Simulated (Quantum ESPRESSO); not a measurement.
# InP (F-43m): modes at Γ and the response to a field

Which modes does InP (F-43m) have at the zone centre?

Main program and level: Quantum ESPRESSO 7.5; DFT LDA, scalar-relativistic, plane waves, PseudoDojo norm-conserving pseudopotentials.

The experiments to compare with:

“Effect of the Indentation Load on the Raman Spectra of the InP Crystal” (2022, pmc:9331096) reports for InP, zinc blende (B3), by confocal micro-Raman, 532 nm (undoped (001) wafer, vertical gradient freeze, not indented): Raman mode (TO) 306.9 ± 0.3 cm⁻¹ [TO mode is forbidden in backscattering from a (001) surface, so the line is weak].

The database entry behind the starting cell differs from later determinations by our own check (0.1 to 0.3 % short, probably kX units), so it need not match the best structure at ambient conditions.

## 1. Starting point

It takes space group F-43m (No. 216, cubic). The conventional cell has a = 5.861 Å, b = 5.861 Å, c = 5.861 Å, α = 90.00°, β = 90.00°, γ = 90.00°. Nearest to In lie 4 P at 2.54 Å. Nearest to P lie 4 In at 2.54 Å. Farther neighbours are not listed.

As a file:

```cif
data_structure
_symmetry_space_group_name_H-M 'P 1'
_symmetry_Int_Tables_number 1
_cell_length_a 4.1444
_cell_length_b 4.1444
_cell_length_c 4.1444
_cell_angle_alpha 60.000
_cell_angle_beta 60.000
_cell_angle_gamma 60.000
_cell_volume 50.33
loop_
_atom_site_label
_atom_site_type_symbol
_atom_site_fract_x
_atom_site_fract_y
_atom_site_fract_z
_atom_site_occupancy
In1 In 0.00000 0.00000 0.00000 1
P2 P 0.25000 0.25000 0.25000 1
```

## 2. A probe with smearing

A cheap run with smearing and empty bands tells whether the crystal has a gap, which decides between fixed occupations and smearing later on.

probe.in reads:

```
&CONTROL
  calculation = 'scf'
  prefix      = 'x'
  outdir      = './tmp'
  pseudo_dir  = './pseudo'
  tprnfor     = .true.
  tstress     = .true.
  verbosity   = 'high'
/
&SYSTEM
  ibrav       = 2
  celldm(1)   = 11.07568482
  nat         = 2
  ntyp        = 2
  ecutwfc     = 77.0
  occupations = 'smearing'
  smearing    = 'gaussian'
  degauss     = 0.01
/
&ELECTRONS
  conv_thr         = 1.0d-07
  mixing_beta      = 0.7
  electron_maxstep = 100
/
ATOMIC_SPECIES
 In    114.8180  In.upf
 P      30.9738  P.upf
ATOMIC_POSITIONS crystal
 In     0.000000000   0.000000000   0.000000000
 P      0.250000000   0.250000000   0.250000000
K_POINTS automatic
 6 6 6 0 0 0
```

Started as:

```bash
$ OMP_NUM_THREADS=1 mpirun -n 4 pw.x -nk 4 -in probe.in > probe.out
```

The runs that follow: relaxing the cell and atoms; self-consistent run for the response; zone-centre response; zone-centre analysis; modes along a direction of q (1 0 0); ground state, volume × 0.94; linear response at Γ, volume × 0.94; ground state, volume × 0.97; linear response at Γ, volume × 0.97; ground state, volume × 1.03; linear response at Γ, volume × 1.03; self-consistent run for the response, volume × 1.06; zone-centre response, volume × 1.06. Settings of the main run: cutoff 77 Ry, 12×12×12 k-mesh, fixed occupations, response threshold 1.00e-18, field response on, q point (0, 0, 0).

**Question.** What will these runs give for the highest optical zone-centre mode and highest mode moved by the LO-TO term?

At the LDA level the optical modes of InP (F-43m) at the zone centre (no LO-TO term) lie at 304 cm⁻¹. Along the directions run, the highest mode that the macroscopic field moves lies at 334 cm⁻¹. Lattice motion raises the mean dielectric constant from 13.17 to 15.89.

```
volume per atom                                                                         : 24.7 Å³
gap on the k-mesh                                                                       : 0.595 eV
highest optical zone-centre mode (no LO-TO term)                                        : 304.2 cm⁻¹
highest mode moved by the LO-TO term (probably not converged in the k mesh)             : 334.1 cm⁻¹
mean high-frequency dielectric constant (probably not converged in the k mesh)          : 13.2
largest Born charge in size (third of the trace) (probably not converged in the k mesh) : 2.49 e
mean static dielectric constant (probably not converged in the k mesh)                  : 15.9
imaginary optical modes at the zone centre (no q mesh in this session)                  : none
```

ε∞, the Born charges and what follows from them are probably not converged in the k mesh. The Lyddane-Sachs-Teller relation holds: (ωLO/ωTO)² is 1.21 and ε₀/ε∞ is 1.21. These are harmonic frequencies at zero temperature: anharmonic shifts and linewidths and thermal expansion are left out.

Computed beside measured:

| quantity | measured | LDA PseudoDojo norm-conserving, Quantum ESPRESSO |
| --- | --- | --- |
| Raman mode, TO (cm⁻¹) | 306.9 | 304 (-0.9 %) |

Measured values from pmc:9331096 (2022).

**Verdict.** The Raman mode is off by -0.9 %: good agreement. The grades are ours: good and fair within 3 and 7 % for the Raman mode. Zero-point motion and thermal expansion are not in the computed Raman mode. Limits of convergence are named above.

Wall times in the study that this comes from, which may hold more runs than are used here (LDA, InP, 2 atoms), on shared hosts:

| program | run | k-mesh | cutoff | hardware | runs | wall time |
| --- | --- | --- | --- | --- | --- | --- |
| Quantum ESPRESSO's pw.x | SCF | 6×6×6 | 77 Ry | 4 MPI ranks of Arm Neoverse V1 | 1 | 3.8 s |
| Quantum ESPRESSO's pw.x | cell relaxation | 10×10×10 | 92 Ry | 4 MPI ranks of Arm Neoverse V1 | 1 | 65 s |
| Quantum ESPRESSO's pw.x | SCF | 12×12×12 | 77 Ry | 4 MPI ranks of Arm Neoverse V1 | 5 | 18 to 21 s each |
| Quantum ESPRESSO's ph.x | phonons by linear response | 12×12×12 | 77 Ry | 4 MPI ranks of Arm Neoverse V1 | 1 | 7.5 min |
| Quantum ESPRESSO's dynmat.x | zone-centre modes, IR and Raman | 12×12×12 | 77 Ry | 1 thread of Arm Neoverse V1 | 2 | 0.44 to 0.45 s each |
| Quantum ESPRESSO's ph.x | phonons by linear response (stopped at its time limit) | 12×12×12 | 77 Ry | 4 MPI ranks of Arm Neoverse V1 | 4 | 3.2 to 4 min each |

Each time is that of one step. Some steps read the files of earlier runs, which need not all be listed here.

[Host names and launcher messages were left out of these logs when they were recorded.]

[Logs are printed without paths, hosts, clocks, repeated set-up lines and the standing remarks that a program may print on its own settings, such as how far it seeks lower states.]

[Hosts, paths, dates, database ids (printed as entryN), source tags and the programs' standing remarks are cut or masked in the printed files.]
